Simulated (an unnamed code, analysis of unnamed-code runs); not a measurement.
## Migration in MgF2 (P4_2/mnm): H_i hop between interstitial places, charge 0

How high is the barrier when H changes place in MgF2 (P4_2/mnm)? The case: H_i hop between interstitial places, charge 0, in a cell of 72 host atoms with 1 H put in.

Method: plane-wave PAW DFT, PBEsol; nudged elastic band between two relaxed defect structures; PAW set soft_1, in the unnamed code.

### 1. Starting point

The cell holds 73 atoms: 24 Mg, 48 F and 1 H. Cell: a = 9.279 Å, b = 9.279 Å, c = 9.191 Å, α = 90.0°, β = 90.0°, γ = 90.0°. It derives from MgF2 (space group P4_2/mnm). Nearest the centre at fractional (0.019, 0.280, 0.127): H73 at 1.18 Å, F6 at 1.39 Å, F40 at 2.04 Å, F5 at 2.07 Å, F39 at 2.07 Å, Mg1 at 2.19 Å, Mg20 at 2.36 Å, Mg37 at 2.54 Å.

The cell's shortest repeat is 9.2 Å.

### 2. Relaxation of the start point, charge 0

A barrier is counted from a minimum, so both ends are relaxed first. Small random displacements break the symmetry of the ideal sites, so that the defect can distort if it gains by it. The cell holds an odd number of electrons, so the run is spin-polarised with the moment held at 1 μB.

Input file q0_M1.start/input.yaml:

```yaml
crystal:
  lattice:
    - [9.27873723, 0.0, 0.0]
    - [0.0, 9.27873723, 0.0]
    - [0.0, 0.0, 9.19092355]
  atoms:
    - { symbol: Mg, position: [0.25, 0.25, 0.16666667] }
    - { symbol: Mg, position: [0.0, 0.0, 0.0] }
    - { symbol: F, position: [0.34826869, 0.34826869, 0.0] }
    - { symbol: F, position: [0.40173131, 0.09826869, 0.16666667] }
    - { symbol: F, position: [0.15173131, 0.15173131, 0.0] }
    - { symbol: F, position: [0.09826869, 0.40173131, 0.16666667] }
    - { symbol: Mg, position: [0.25, 0.25, 0.5] }
    - { symbol: Mg, position: [0.0, 0.0, 0.33333333] }
    - { symbol: F, position: [0.34826869, 0.34826869, 0.33333333] }
    - { symbol: F, position: [0.40173131, 0.09826869, 0.5] }
    - { symbol: F, position: [0.15173131, 0.15173131, 0.33333333] }
    - { symbol: F, position: [0.09826869, 0.40173131, 0.5] }
    - { symbol: Mg, position: [0.25, 0.25, 0.83333333] }
    - { symbol: Mg, position: [0.0, 0.0, 0.66666667] }
    - { symbol: F, position: [0.34826869, 0.34826869, 0.66666667] }
    - { symbol: F, position: [0.40173131, 0.09826869, 0.83333333] }
    - { symbol: F, position: [0.15173131, 0.15173131, 0.66666667] }
    - { symbol: F, position: [0.09826869, 0.40173131, 0.83333333] }
    - { symbol: Mg, position: [0.25, 0.75, 0.16666667] }
    - { symbol: Mg, position: [0.0, 0.5, 0.0] }
    - { symbol: F, position: [0.34826869, 0.84826869, 0.0] }
    - { symbol: F, position: [0.40173131, 0.59826869, 0.16666667] }
    - { symbol: F, position: [0.15173131, 0.65173131, 0.0] }
    - { symbol: F, position: [0.09826869, 0.90173131, 0.16666667] }
    - { symbol: Mg, position: [0.25, 0.75, 0.5] }
    - { symbol: Mg, position: [0.0, 0.5, 0.33333333] }
    - { symbol: F, position: [0.34826869, 0.84826869, 0.33333333] }
    - { symbol: F, position: [0.40173131, 0.59826869, 0.5] }
    - { symbol: F, position: [0.15173131, 0.65173131, 0.33333333] }
    - { symbol: F, position: [0.09826869, 0.90173131, 0.5] }
    - { symbol: Mg, position: [0.25, 0.75, 0.83333333] }
    - { symbol: Mg, position: [0.0, 0.5, 0.66666667] }
    - { symbol: F, position: [0.34826869, 0.84826869, 0.66666667] }
    - { symbol: F, position: [0.40173131, 0.59826869, 0.83333333] }
    - { symbol: F, position: [0.15173131, 0.65173131, 0.66666667] }
    - { symbol: F, position: [0.09826869, 0.90173131, 0.83333333] }
    - { symbol: Mg, position: [0.75, 0.25, 0.16666667] }
    - { symbol: Mg, position: [0.5, 0.0, 0.0] }
    - { symbol: F, position: [0.84826869, 0.34826869, 0.0] }
    - { symbol: F, position: [0.90173131, 0.09826869, 0.16666667] }
    - { symbol: F, position: [0.65173131, 0.15173131, 0.0] }
    - { symbol: F, position: [0.59826869, 0.40173131, 0.16666667] }
    - { symbol: Mg, position: [0.75, 0.25, 0.5] }
    - { symbol: Mg, position: [0.5, 0.0, 0.33333333] }
    - { symbol: F, position: [0.84826869, 0.34826869, 0.33333333] }
    - { symbol: F, position: [0.90173131, 0.09826869, 0.5] }
    - { symbol: F, position: [0.65173131, 0.15173131, 0.33333333] }
    - { symbol: F, position: [0.59826869, 0.40173131, 0.5] }
    - { symbol: Mg, position: [0.75, 0.25, 0.83333333] }
    - { symbol: Mg, position: [0.5, 0.0, 0.66666667] }
    - { symbol: F, position: [0.84826869, 0.34826869, 0.66666667] }
    - { symbol: F, position: [0.90173131, 0.09826869, 0.83333333] }
    - { symbol: F, position: [0.65173131, 0.15173131, 0.66666667] }
    - { symbol: F, position: [0.59826869, 0.40173131, 0.83333333] }
    - { symbol: Mg, position: [0.75, 0.75, 0.16666667] }
    - { symbol: Mg, position: [0.5, 0.5, 0.0] }
    - { symbol: F, position: [0.84826869, 0.84826869, 0.0] }
    - { symbol: F, position: [0.90173131, 0.59826869, 0.16666667] }
    - { symbol: F, position: [0.65173131, 0.65173131, 0.0] }
    - { symbol: F, position: [0.59826869, 0.90173131, 0.16666667] }
    - { symbol: Mg, position: [0.75, 0.75, 0.5] }
    - { symbol: Mg, position: [0.5, 0.5, 0.33333333] }
    - { symbol: F, position: [0.84826869, 0.84826869, 0.33333333] }
    - { symbol: F, position: [0.90173131, 0.59826869, 0.5] }
    - { symbol: F, position: [0.65173131, 0.65173131, 0.33333333] }
    - { symbol: F, position: [0.59826869, 0.90173131, 0.5] }
    - { symbol: Mg, position: [0.75, 0.75, 0.83333333] }
    - { symbol: Mg, position: [0.5, 0.5, 0.66666667] }
    - { symbol: F, position: [0.84826869, 0.84826869, 0.66666667] }
    - { symbol: F, position: [0.90173131, 0.59826869, 0.83333333] }
    - { symbol: F, position: [0.65173131, 0.65173131, 0.66666667] }
    - { symbol: F, position: [0.59826869, 0.90173131, 0.83333333] }
    - { symbol: H, position: [0.0, 0.25, 0.25] }
basis:
  ecutwfc: 420
  xc_grid: 2
hamiltonian:
  xc: pbesol
  pseudopotentials: { kind: paw, paw: { folder: soft_1 }, xc_functional: pbe }
kpoints:
  mp_grid: { grid: [1, 1, 1], shift: [0.25, 0.25, 0.25] }
magnetization:
  spin_polarized: true
  initial_magnetization: 1
  spin_locking: { lock_magnetization: hard }
scf:
  occupations: { method: fixed }
  max_iter: 120
output:
  forces: true
relax:
  f_tol: 0.02
  max_steps: 70
  random_displacement: { amplitude: 0.03, seed: 3549 }
```

The run is started by

```bash
$ dft run input.yaml --threads 4 --pin off --max-ram 8478MiB --backend cpu --events-out ev --progress --plain --runs-dir out
```

Numbers of over 12 decimals in the logs are rounded to 6 here.

The log of the run:

```text
[... repeated set-up lines and file paths are left out, and long positions are rounded to six places ...]
The last accepted step is kept in <dir> (removed where the run ends without a failure and the disk answers)
Engine: dft, aarch64-unknown-linux-gnu
Pseudopotentials: kind: paw
Pseudopotential: Mg, paw, valence charge 10, recommended cutoff 420 eV (normal), soft_1/Mg.paw
Pseudopotential: F, paw, valence charge 7, recommended cutoff 420 eV (normal), soft_1/F.paw
Pseudopotential: H, paw, valence charge 1, recommended cutoff 420 eV (normal), soft_1/H.paw
Functional definition: PBEsol
  exchange = pbesol_x
  correlation = pbesol_c
Crystal: 73 atoms, lattice volume = 791.292 Å³
Basis set: ecut = 420 eV, 15483 PW (Γ), exchange–correlation on 128×128×128 points (8 copies of the dense FFT grid, shifted against one another)
Bands: 362, of which v1, the nominal top of the filled ones, is band 289 counted from 1 (288 counted from 0)
Symmetry: 1 space group operations
k-points: 1
Non-local potential: Mg, projectors of the file, l = 0: 3, l = 1: 2, l = 2: 1
Non-local potential: F, projectors of the file, l = 0: 2, l = 1: 2, l = 2: 1
Non-local potential: H, projectors of the file, l = 0: 2, l = 1: 1
PAW form: soft (Blöchl's): semilocal exchange-correlation on the pseudo side does not see the compensation charge
PAW frozen core: Mg, regenerated for the run's functional, and the local potential with it (the file was generated under x = pbe(κ = 0.804, μ = 0.219515), c = pbe(β = 0.066725))
PAW frozen core: F, regenerated for the run's functional, and the local potential with it (the file was generated under x = pbe(κ = 0.804, μ = 0.219515), c = pbe(β = 0.066725))
PAW one-centre angular grid: Mg, 110 points (default); XC on 64 Gauss nodes
PAW one-centre angular grid: F, 110 points (default); XC on 64 Gauss nodes
PAW one-centre angular grid: H, 110 points (default); XC on 64 Gauss nodes
Initial density: superposition of atomic densities (chi_scale 0.1, normalization cell, long waves kept (reshape's long-wave potential 0.11 eV rms))
Starting moments: Σ|m| = 1 μB on 73 of 73 sites
Initial wavefunctions: pseudopotential atomic-orbital guess
Functional: x = pbesol(κ = 0.804, μ = 0.123457), c = pbesol(β = 0.046)
SCF iter   1: F=—  HF=-84467.923062 eV  |F-HF|=—  |Δ(HF+E_count)|=         —  Δρ=5.96e-2 (↑5.85e-2 ↓5.96e-2)  dr2=7.28e1  dr2_m=3.70e-1  M=1.000 μB ∫|m|=1.044 μB  β_m=0.30  ethr=3.10e-3  ⟨swp⟩=5.0  Hψ=2142  notcnv=0  defer=140
preconditioner: auto → Resta (q_TF=auto, 2.588 Å⁻¹)  ε∞=3.0  [insulator: Δε(μ)=2.132 eV  Ē_g=18.400 eV  n_scr=250 (ndim 8)  ℏωp=25.9 eV  f_vac=0.002  ε∞_Penn≈3.0]
spin=Collinear: Resta preconditioning applied to the charge; magnetization (m = ρ↑ − ρ↓) channel mixes plain (no charge-response kernel on spin).
SCF iter   2: F=—  HF=-84451.175620 eV  |F-HF|=—  |Δ(HF+E_count)|=    1.67e1  Δρ=3.51e-2 (↑3.43e-2 ↓3.51e-2)  dr2=2.88e1  dr2_m=2.17e-1  M=1.000 μB ∫|m|=1.041 μB  β_m=0.50  ethr=3.10e-3  ⟨swp⟩=2.0  Hψ=1310  notcnv=0  defer=138
SCF iter   3: F=—  HF=-84443.492444 eV  |F-HF|=—  |Δ(HF+E_count)|=    7.68e0  Δρ=1.01e-2 (↑9.94e-3 ↓1.01e-2)  dr2=3.54e0  dr2_m=2.79e-2  M=1.000 μB ∫|m|=1.033 μB  β_m=0.62  ethr=3.10e-3  ⟨swp⟩=3.0  Hψ=1176  notcnv=0  defer=140
SCF iter   4: F=—  HF=-84442.762787 eV  |F-HF|=—  |Δ(HF+E_count)|=   7.30e-1  Δρ=2.35e-3 (↑2.26e-3 ↓2.35e-3)  dr2=1.87e-1  dr2_m=6.36e-4  M=1.000 μB ∫|m|=1.031 μB  β_m=0.71  ethr=6.14e-4  ⟨swp⟩=2.5  Hψ=1067  notcnv=0  defer=139
SCF iter   5: F=—  HF=-84442.766065 eV  |F-HF|=—  |Δ(HF+E_count)|=   3.28e-3  Δρ=7.86e-4 (↑7.86e-4 ↓7.61e-4)  dr2=1.29e-2  dr2_m=6.71e-5  M=1.000 μB ∫|m|=1.029 μB  β_m=0.85  ethr=3.25e-5  ⟨swp⟩=2.5  Hψ=976  notcnv=0  defer=142
SCF iter   6: F=—  HF=-84442.778637 eV  |F-HF|=—  |Δ(HF+E_count)|=   1.26e-2  Δρ=5.13e-4 (↑5.03e-4 ↓5.13e-4)  dr2=4.46e-3  dr2_m=1.46e-6  M=1.000 μB ∫|m|=1.029 μB  β_m=0.70  ethr=2.24e-6  ⟨swp⟩=2.5  Hψ=977  notcnv=0  defer=143
SCF iter   7: F=—  HF=-84442.779704 eV  |F-HF|=—  |Δ(HF+E_count)|=   1.07e-3  Δρ=8.00e-5 (↑7.51e-5 ↓8.00e-5)  dr2=1.20e-4  dr2_m=1.77e-6  M=1.000 μB ∫|m|=1.028 μB  β_m=0.85  ethr=7.73e-7  ⟨swp⟩=2.0  Hψ=1044  notcnv=0  defer=143
SCF iter   8: F=—  HF=-84442.779934 eV  |F-HF|=—  |Δ(HF+E_count)|=   2.31e-4  Δρ=1.66e-5 (↑1.64e-5 ↓1.66e-5)  dr2=5.58e-6  dr2_m=1.48e-8  M=1.000 μB ∫|m|=1.029 μB  β_m=0.90  ethr=2.08e-8  ⟨swp⟩=2.0  Hψ=971  notcnv=0  defer=143
SCF iter   9: F=-84442.779938 eV  HF=-84442.779939 eV  |F-HF|=1.82e-6  |Δ(HF+E_count)|=   4.93e-6  Δρ=1.26e-5 (↑1.23e-5 ↓1.26e-5)  dr2=2.65e-6  dr2_m=1.93e-9  M=1.000 μB ∫|m|=1.029 μB  ethr=9.67e-10  ⟨swp⟩=3.0  Hψ=1694  notcnv=0
SCF 1 converged in 9 iterations: F = -84442.779938 eV  dr2 = 2.65e-6
  greatest PAW one-centre occupation: 1.000 electrons in one spin orbital (limit 2), on the Mg atom at site 31 (counted from 0), in its partial waves of l = 0
relax step   1: F+E_penalty+E_count = -84442.77993760 eV  Δ(F+E_penalty+E_count) = +0.000e0 eV  max|allowed force component| = 7.611e-1 eV/Å  Δτ_max = 0.0000 Å  (9 SCF iters, dr2 threshold 1.00e-5 eV, accepted)
[... the SCF cycles and remarks between the steps are left out from here to the last step ...]
relax step   2: F+E_penalty+E_count = -84443.19019111 eV  Δ(F+E_penalty+E_count) = -4.103e-1 eV  max|allowed force component| = 3.786e-1 eV/Å  Δτ_max = 0.1224 Å  (5 SCF iters, dr2 threshold 3.62e-5 eV, accepted)
relax step   3: F+E_penalty+E_count = -84443.37350365 eV  Δ(F+E_penalty+E_count) = -1.833e-1 eV  max|allowed force component| = 5.642e-2 eV/Å  Δτ_max = 0.0742 Å  (6 SCF iters, dr2 threshold 8.96e-6 eV, accepted)
SCF iter   1: F=—  HF=-84443.373677 eV  |F-HF|=—  |Δ(HF+E_count)|=         —  Δρ=3.33e-4 (↑3.33e-4 ↓3.30e-4)  dr2=1.35e-3  dr2_m=4.33e-5  M=1.000 μB ∫|m|=1.036 μB  β_m=0.30  ethr=3.30e-6  ⟨swp⟩=4.5  Hψ=1186  notcnv=0  defer=143
SCF iter   2: F=—  HF=-84443.373647 eV  |F-HF|=—  |Δ(HF+E_count)|=   3.05e-5  Δρ=2.37e-4 (↑2.37e-4 ↓2.35e-4)  dr2=7.01e-4  dr2_m=2.28e-5  M=1.000 μB ∫|m|=1.036 μB  β_m=0.65  ethr=2.34e-7  ⟨swp⟩=1.5  Hψ=773  notcnv=0  defer=142
SCF iter   3: F=—  HF=-84443.373628 eV  |F-HF|=—  |Δ(HF+E_count)|=   1.83e-5  Δρ=2.20e-5 (↑2.20e-5 ↓2.18e-5)  dr2=8.65e-6  dr2_m=4.27e-8  M=1.000 μB ∫|m|=1.036 μB  β_m=0.64  ethr=1.21e-7  ⟨swp⟩=2.0  Hψ=1117  notcnv=0  defer=139
SCF iter   4: F=—  HF=-84443.375471 eV  |F-HF|=—  |Δ(HF+E_count)|=   1.84e-3  Δρ=9.32e-6 (↑9.05e-6 ↓9.32e-6)  dr2=1.55e-6  dr2_m=8.54e-9  M=1.000 μB ∫|m|=1.036 μB  β_m=0.72  ethr=1.50e-9  ⟨swp⟩=2.0  Hψ=1051  notcnv=0  defer=138
SCF iter   5: F=—  HF=-84443.375471 eV  |F-HF|=—  |Δ(HF+E_count)|=   2.46e-7  Δρ=3.65e-6 (↑3.65e-6 ↓3.62e-6)  dr2=2.82e-7  dr2_m=8.48e-10  M=1.000 μB ∫|m|=1.036 μB  β_m=0.77  ethr=2.69e-10  ⟨swp⟩=2.0  Hψ=922  notcnv=0  defer=138
SCF iter   6: F=-84443.375471 eV  HF=-84443.375471 eV  |F-HF|=1.14e-8  |Δ(HF+E_count)|=   4.00e-8  Δρ=1.21e-6 (↑1.21e-6 ↓1.20e-6)  dr2=3.32e-8  dr2_m=4.92e-11  M=1.000 μB ∫|m|=1.036 μB  ethr=1.73e-11  ⟨swp⟩=3.0  Hψ=1882  notcnv=0
SCF 4 converged in 6 iterations: F = -84443.375471 eV  dr2 = 3.32e-8
relax step   4: F+E_penalty+E_count = -84443.37547119 eV  Δ(F+E_penalty+E_count) = -1.968e-3 eV  max|allowed force component| = 1.313e-2 eV/Å  Δτ_max = 0.0076 Å  (6 SCF iters, accepted)
SCF converged after 6 iterations
Stability checked in part: among states of this total moment the steps that led to this state did not find it unstable. No probe was made; neither looks for a lower state of another moment (fixed_total_moment; see scf.lower_state_search)
Magnetization: 1.0000 μB (289.0000 up, 288.0000 down)
Absolute magnetization: 1.0366 μB (∫|ρ↑−ρ↓|, with the PAW one-centre terms)
Spin contamination: 0.0018 ħ² per cell (⟨S²⟩ above its minimum at these occupations)
Per-site moments (μB) at R_I (Å): [(0.000159458, 0.819240), (0.000107783, 0.820366), (0.000230926, 0.820372), [... 70 left out ...]
Free energy (F): -84443.375471 eV
Harris-Foulkes:  -84443.375471 eV  (|F-HF|=1.14e-8)
Internal energy: -84443.375471 eV  (E = F + TS)
E sigma→0 (E₀):  -84443.375471 eV
Fermi energy:    5.492223 (↑ 5.492223, ↓ 2.133458) eV
--- Per-component energies (eV) ---
  E_band       = -9876.738376
  E_kinetic    = 11262.513929
  E_local      = -66223.988251  (includes V_loc(G=0)·N_el)
  E_nonlocal   = 8888.568514
  E_hartree    = 23141.986355
  E_xc         = -4316.799154
  E_vxc        = -5575.999130  (∫ρ·V_xc dr)
  E_paw        = -16474.811228  (= ΣΔE_a)
  E_vpaw       = -4511.837086  (= ΣTr[D̂ρ^β])
  E_aug_tail   = 0.029699  (compensation charges beyond the density's cutoff)
  E_ewald      = -40724.325279
  E_core_change = 3.449944  (= ΣΔE_core)
  E_smearing   = -0.000000  (= −TS)
  E_closure    = 0.000000  (closes the sum)
  Σ components = -84443.375471   (vs F -84443.375471, Δ=0.00e0)
--- Forces (eV/Å), atoms counted from 1 ---
  atom   1  Mg    -0.00453920    -0.00322695     0.00458004
  atom   2  Mg    -0.00108922    -0.00465444     0.00258561
  [... 2 atoms left out ...]
  atom   5  F     -0.00123315     0.00355807     0.00379073
  atom   6  F     -0.00388812    -0.00061782     0.00529722
  [... 4 atoms left out ...]
  atom  11  F     -0.00205673     0.00195079    -0.00400090
  [... 8 atoms left out ...]
  atom  20  Mg    -0.00052372     0.00354669    -0.00396846
  [... 16 atoms left out ...]
  atom  37  Mg     0.00581982    -0.00136991     0.00463875
  [... 1 atom left out ...]
  atom  39  F     -0.00321789    -0.00040022     0.00334287
  atom  40  F     -0.00177035     0.00377595     0.00796788
  [... 4 atoms left out ...]
  atom  45  F      0.00052538    -0.00257386    -0.00752810
  [... 27 atoms left out ...]
  atom  73  H      0.00229811    -0.00114969    -0.00119512
  max |Σ_I F_I| component: 4.35e-5 eV/Å
--- Relaxed structure (4 steps of the walk, 4 accepted, 0 SCFs on fresh bases) ---
  F+E_penalty+E_count = -84443.37547119 eV   max|allowed force component| = 1.313e-2 eV/Å
  atoms:
    - { symbol: Mg, position: [0.253248, 0.250245, 0.167250] }
    - { symbol: Mg, position: [-0.000431, -0.002479, -0.001542] }
    [... 2 atoms left out ...]
    - { symbol: F, position: [0.149662, 0.152452, 0.002741] }
    - { symbol: F, position: [0.112016, 0.415991, 0.163753] }
    [... 4 atoms left out ...]
    - { symbol: F, position: [0.166058, 0.138379, 0.336403] }
    [... 8 atoms left out ...]
    - { symbol: Mg, position: [0.001077, 0.501898, -0.001406] }
    [... 16 atoms left out ...]
    - { symbol: Mg, position: [0.747321, 0.249374, 0.167248] }
    [... 1 atom left out ...]
    - { symbol: F, position: [0.851042, 0.346864, 0.002720] }
    - { symbol: F, position: [0.888526, 0.083396, 0.163521] }
    [... 4 atoms left out ...]
    - { symbol: F, position: [0.834154, 0.361341, 0.336684] }
    [... 27 atoms left out ...]
    - { symbol: H, position: [-0.000132, 0.249915, 0.248955] }
```

The job ended after 81 s (4 threads of Arm Neoverse V2, shared host; peak memory 2.6 GiB).

The steps of the relaxation:

```csv
step,energy less that of the first step (eV),largest force component (eV/Å)
1,0.0000,0.7611
2,-0.4103,0.3786
3,-0.5936,0.0564
4,-0.5955,0.0131
```

The atoms that moved most (Å, from the sites as typed, ahead of the random displacement, the mean shift of all atoms taken out):

| atom | dx | dy | dz | length |
| --- | --- | --- | --- | --- |
| F40 | -0.125 | -0.136 | -0.029 | 0.186 |
| F6 | 0.125 | 0.135 | -0.027 | 0.186 |
| F45 | -0.133 | 0.124 | 0.030 | 0.184 |
| F11 | 0.131 | -0.121 | 0.028 | 0.181 |
| F57 | 0.010 | -0.033 | -0.020 | 0.041 |
| F48 | -0.032 | -0.009 | 0.022 | 0.040 |
| F23 | -0.008 | 0.032 | -0.020 | 0.039 |
| F10 | 0.032 | 0.009 | 0.021 | 0.039 |

Neighbours of H73 at the end:

| atom | distance (Å) |
| --- | --- |
| F6 | 2.018 |
| F40 | 2.018 |
| F45 | 2.021 |
| F11 | 2.024 |
| Mg37 | 2.461 |
| Mg1 | 2.468 |
| Mg26 | 2.471 |
| Mg8 | 2.472 |

This step gave:

| Item | Value |
| --- | --- |
| free energy | -84443.3755 eV |
| total moment | 1 μB |
| integral of the absolute spin density | 1.037 μB |
| spin contamination | 0.001778 |
| r.m.s. move of the farther half of the atoms | 0.01468 Å |
| largest move from the ideal geometry of this structure, a common shift of the far atoms taken out | 0.1864 Å |

The relaxation gained 0.596 eV and ended with a largest force component of 0.013 eV/Å.

[end of part 1 of 3]

[Logs are printed without paths, hosts, clocks, repeated set-up lines and the standing remarks that a program may print on its own settings, such as how far it seeks lower states.]

[Hosts, paths, dates, database ids (printed as entryN), source tags and the programs' standing remarks are cut or masked in the printed files.]
